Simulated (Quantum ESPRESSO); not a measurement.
# Optical response of CsI, part 3 of 3

Wanted: where CsI starts to absorb, how strongly, and its refractive index.

Quantum ESPRESSO 7.5; DFT, PBE, plane waves with norm-conserving potentials (PseudoDojo), scalar-relativistic, independent-particle optical response without local fields and without the non-local commutator.

So far. Step 2 (Ground state): There is a gap, 3.93 eV on this mesh (points off the mesh can give less), so no carriers' term is needed.

## Step 5: Dielectric function

With the density converged, the vertical transitions are summed over the zone.

This step: DFT, PBE, plane waves with norm-conserving potentials (PseudoDojo), scalar-relativistic, independent-particle optical response without local fields and without the non-local commutator (Quantum ESPRESSO 7.5).

epsilon.in reads:

```
&inputpp
  prefix = 'x'
  outdir = './tmp'
  calculation = 'eps'
/
&energy_grid
  smeartype = 'gauss'
  intersmear = 0.2
  wmin = 0.0
  wmax = 22
  nw = 500
/
```

Command:

```
$ mpirun -n 4 epsilon.x -nk 4 -in epsilon.in
```

The log of the run:

```text
[banner, memory and clock lines left out]

     Broadcasting variables...

     IMPORTANT: XC functional enforced from input :
     Exchange-correlation= PBE
                           (   1   4   3   4   0   0   0)
     Any further DFT definition will be discarded

     G-vector sticks info

     Fermi energy [eV] is:  3.15173
     The system is a dielectric...
     metallic system: redefining wmin =     0.000000

     Performing eps calculation...

     xx,yy,zz plasmon frequences [eV] are:    13.482655319   13.482655357   13.482655637
```

The job ended after 1.9 s (4 MPI ranks of Arm Neoverse V2, shared host; peak memory 0.05 GiB).

Numbers from this step:

| Item | Value |
| --- | --- |
| electronic dielectric constant ε∞, mean over x, y and z (by symmetry where fewer were run) | 3.281 |
| main peak of Im epsilon, first axis | 5.941 eV |
| centre of weight of the strongest loss peak in the window | 19.06 eV |

Some rows of epsi_x.dat:

```text
# energy grid [eV]     epsi_x  epsi_y  epsi_z
#
    0.176352705    0.001685345    0.001685345    0.001685345
    1.234468938    0.012864196    0.012864196    0.012864197
    2.292585170    0.030555384    0.030555384    0.030555386
    3.350701403    0.077891961    0.077891961    0.077891964
    4.408817635    0.984642640    0.984642641    0.984642645
    5.466933868    4.392680104    4.392680105    4.392680110
    6.525050100    4.751693334    4.751693335    4.751693342
    7.583166333    4.482275002    4.482275003    4.482275011
    8.641282565    1.235209311    1.235209313    1.235209322
    9.699398798    1.059903473    1.059903475    1.059903486
   10.757515030    1.470756266    1.470756268    1.470756281
   11.815631263    1.991093540    1.991093543    1.991093559
   12.873747495    2.072531693    2.072531696    2.072531715
   13.931863727    1.727884021    1.727884025    1.727884048
   14.989979960    1.526739950    1.526739954    1.526739983
   16.048096192    0.482334427    0.482334431    0.482334466
   17.106212425    0.998222743    0.998222749    0.998222793
   18.164328657    0.509603933    0.509603940    0.509603996
   19.222444890    0.261809583    0.261809593    0.261809666
   20.280561122    0.267737604    0.267737617    0.267737717
   21.338677355    0.150060017    0.150060037    0.150060181
```

The Im ε, any direction has structure finer than the step of the table below, so its rows give means over 0.5 eV, whole bins alone (the curve runs from 0 to 22 eV). Peaks (eV: height): 5.95: 6.34, 6.48: 4.82, 7.45: 5.87, 13.31: 2.43.

Values under the direct gap are tails of Lorentzian lines. The Im ε, any direction by photon energy; means over each step:

photon energy (eV), Im ε, any direction and a bar:
```
      0.5       0.00 
      1.0       0.01 
      1.5       0.02 
      2.0       0.02 
      2.5       0.04 
      3.0       0.06 
      3.5       0.10 #
      4.0       0.32 ##
      4.5       1.06 ######
      5.0       2.46 ##############
      5.5       4.91 #############################
      6.0       5.12 ##############################
      6.5       4.50 ##########################
      7.0       3.72 ######################
      7.5       4.70 ############################
      8.0       2.30 #############
      8.5       1.38 ########
      9.0       1.21 #######
      9.5       1.09 ######
     10.0       1.18 #######
     10.5       1.50 #########
     11.0       1.39 ########
     11.5       1.58 #########
     12.0       2.07 ############
     12.5       2.10 ############
     13.0       2.07 ############
     13.5       2.10 ############
     14.0       1.80 ###########
     14.5       1.89 ###########
     15.0       1.57 #########
     15.5       1.27 #######
     16.0       0.58 ###
     16.5       0.57 ###
     17.0       0.84 #####
     17.5       0.66 ####
     18.0       0.56 ###
     18.5       0.35 ##
     19.0       0.29 ##
     19.5       0.25 #
     20.0       0.30 ##
     20.5       0.21 #
     21.0       0.15 #
     21.5       0.14 #
```

Re ε, any direction against photon energy:

| photon energy (eV) | Re ε, any direction |
| --- | --- |
| 0 | 3.28 |
| 1 | 3.33 |
| 2 | 3.50 |
| 3 | 3.87 |
| 4 | 4.80 |
| 5 | 6.46 |
| 6 | 1.61 |
| 7 | 1.95 |
| 8 | -0.943 |
| 9 | 0.397 |
| 10 | 1.32 |
| 11 | 1.12 |
| 12 | 1.19 |
| 13 | 0.739 |
| 14 | 0.307 |
| 15 | -0.179 |
| 16 | -0.373 |
| 17 | 0.207 |
| 18 | -0.00922 |
| 19 | 0.113 |
| 20 | 0.241 |
| 21 | 0.341 |
| 22 | 0.481 |

The reflectivity at normal incidence, any direction has structure finer than the step of the table below, so its rows give means over 1 eV, whole bins alone (the curve runs from 0 to 22 eV). Peaks (eV: height): 6.0: 28.9, 6.5: 24.8, 7.6: 37.0, 13.4: 19.9, 15.9: 40.5, 18.3: 28.6.

Reflectivity at normal incidence, any direction against photon energy; means over each step:

| photon energy (eV) | reflectivity at normal incidence, any direction (%) |
| --- | --- |
| 1 | 8.55 |
| 2 | 9.22 |
| 3 | 10.7 |
| 4 | 14.2 |
| 5 | 20.4 |
| 6 | 24.7 |
| 7 | 23.1 |
| 8 | 30.0 |
| 9 | 10.3 |
| 10 | 6.13 |
| 11 | 7.18 |
| 12 | 11.4 |
| 13 | 14.6 |
| 14 | 17.0 |
| 15 | 23.6 |
| 16 | 31.3 |
| 17 | 15.5 |
| 18 | 22.4 |
| 19 | 16.4 |
| 20 | 10.1 |
| 21 | 7.33 |

The loss function −Im 1/ε at q → 0, any direction has structure finer than the step of the table below, so its rows give means over 1 eV, whole bins alone (the curve runs from 0 to 22 eV). Peaks (eV: height): 8.6: 0.798, 16.2: 1.93, 19.0: 3.15, 20.5: 2.31.

Values under the direct gap are tails of Lorentzian lines. The loss function −Im 1/ε at q → 0, any direction by energy loss; means over each step:

| energy loss (eV) | loss function −Im 1/ε at q → 0, any direction |
| --- | --- |
| 1 | 9.2e-4 |
| 2 | 0.00202 |
| 3 | 0.00376 |
| 4 | 0.0159 |
| 5 | 0.0558 |
| 6 | 0.150 |
| 7 | 0.209 |
| 8 | 0.426 |
| 9 | 0.694 |
| 10 | 0.427 |
| 11 | 0.398 |
| 12 | 0.352 |
| 13 | 0.426 |
| 14 | 0.530 |
| 15 | 0.599 |
| 16 | 1.29 |
| 17 | 1.32 |
| 18 | 1.97 |
| 19 | 2.74 |
| 20 | 1.95 |
| 21 | 1.19 |

The refractive index n and extinction k by photon energy:

| photon energy (eV) | n | k |
| --- | --- | --- |
| 0 | 1.81 | 0 |
| 1 | 1.82 | 0.00277 |
| 2 | 1.87 | 0.00653 |
| 3 | 1.97 | 0.0139 |
| 4 | 2.19 | 0.0722 |
| 5 | 2.58 | 0.455 |
| 6 | 1.96 | 1.49 |
| 7 | 1.74 | 1.04 |
| 8 | 0.927 | 1.34 |
| 9 | 0.901 | 0.644 |
| 10 | 1.25 | 0.499 |
| 11 | 1.22 | 0.597 |
| 12 | 1.35 | 0.788 |
| 13 | 1.18 | 0.808 |
| 14 | 1.01 | 0.845 |
| 15 | 0.825 | 0.928 |
| 16 | 0.365 | 0.711 |
| 17 | 0.743 | 0.587 |
| 18 | 0.548 | 0.556 |
| 19 | 0.452 | 0.302 |
| 20 | 0.566 | 0.282 |
| 21 | 0.596 | 0.118 |
| 22 | 0.702 | 0.108 |

Optical constants at common wavelengths, from n + ik = √ε:

| wavelength (nm) | n | k | R (%) | 1/α |
| --- | --- | --- | --- | --- |
| 1064 | 1.83 | 0.003 | 8.6 | 26 µm |
| 800 | 1.85 | 0.005 | 8.8 | 14 µm |
| 633 | 1.87 | 0.006 | 9.1 | 8.0 µm |
| 532 | 1.89 | 0.008 | 9.5 | 5.1 µm |
| 450 | 1.94 | 0.011 | 10.2 | 3.1 µm |
| 308 | 2.20 | 0.072 | 14.1 | 341 nm |
| 248 | 2.58 | 0.454 | 20.8 | 43 nm |

Below the direct gap, k and the depth come from the tails of the Lorentzian lines, not from transitions.

Rows near the edge hang on the gap, which this functional as a rule makes too small, and phonon-assisted absorption is left out.

## Step 6: Results

```json
{
 "electronic dielectric constant ε∞, mean over x, y and z (by symmetry where fewer were run) (independent particles)": "3.28",
 "main peak of Im epsilon, first axis": "5.94 eV",
 "centre of weight of the strongest loss peak in the window, first axis": "19.1 eV"
}
```

What this shows: At this level (PBE, independent particles) CsI has ε∞ = 3.28 and n = 1.82 at 1550 nm, and Im ε peaks at 5.9 eV. Distinct maxima of Im ε, read by a parabola through the highest points, lie at 5.63 eV (6.1), 5.94 eV (6.4), 6.48 eV (4.8) and 7.43 eV (5.9). Excitons and phonon-assisted transitions are missing, and so are local fields; PBE gaps are as a rule too small, which pulls the onset down and ε∞ up. Spin-orbit coupling is left out although heavy atoms are present. epsilon.x leaves out the commutator of the non-local potential, so its intensities are off, as a rule too high. The sum runs over mesh points, so small or evenly spaced maxima can still be ripples of the mesh.

[Machine, clock, banner and «Message from routine» lines are left out of the logs.]

[Logs are printed without paths, hosts, clocks, repeated set-up lines and the standing remarks that a program may print on its own settings, such as how far it seeks lower states.]

[Hosts, paths, dates, database ids (printed as entryN), source tags and the programs' standing remarks are cut or masked in the printed files.]
